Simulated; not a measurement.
Consider GdGe2, space group I4_1/amd.

```
Gd Ge
1.0
    -2.00559    2.00559    8.18960
     2.00559   -2.00559    8.18960
     2.00559    2.00559   -8.18960
Gd Ge
2 4
Direct
  0.75000 0.25000 0.50000
  0.00000 0.00000 0.00000
  0.17116 0.67116 0.50000
  0.57884 0.57884 0.00000
  0.32884 0.82884 0.50000
  0.42116 0.42116 0.00000
```

Computed with an electronic-structure code: PBEsol with U = 6 eV on Gd f; plane-wave spin-polarised DFT, collinear, default PAW files, self-consistent single point. Run with cutoff 420 eV, 14×14×14 k-mesh, Fermi-Dirac occupations, smearing width 0.1 eV, initial order ferro ++, supercell matrix ([1, 0, 0], [0, 1, 0], [0, 0, 1]), start orbitals atoms, PAW set soft 2, starting moments 7 7 0 0 0 0 μB. The run is spin-polarised. Functional: PBEsol with U = 6 eV on Gd f. The cell is a computed entry of a database, at its computed volume; whether it is the phase that this substance takes at low temperature was not checked, so the results belong to this structure alone. The 4f shell is half filled, so it carries no orbital moment to first order.

**Question.** Give the site moment at this level of theory.

By Hund's rule a half-filled 4f shell holds seven parallel spins, so Gd carries about 7 μB. The site moments add up to 14.09 μB, near the cell's 14.25 μB; the rest lies between the atoms. Symmetry leaves 2 kinds of site among the 6 atoms, and equivalent atoms carry values of equal size. Of the site moment by atom, the largest in size is 7.08 μB, on Gd1.

Site moment by atom:

```
atom  site moment (μB)
 Gd1              7.08
 Gd2              7.08
 Ge3             -0.02
 Ge4             -0.02
 Ge5             -0.02
 Ge6             -0.02
```

The run (SCF, PBEsol+U, spin-polarised, GdGe2, 6 atoms, k-mesh 14×14×14, cutoff 420 eV) took 1.7 min on 4 threads of Arm Neoverse V1, shared host.

[Logs and program files are shortened in this print: banners, set-up blocks, solver, clock and traceback lines can be left out without a mark of their own.]

[Logs are printed without paths, hosts, clocks, repeated set-up lines and the standing remarks that a program may print on its own settings, such as how far it seeks lower states.]

[Hosts, paths, dates, database ids (printed as entryN), source tags and the programs' standing remarks are cut or masked in the printed files.]

[Where a cell is said to come from a database of computed structures, the database is the Materials Project.]
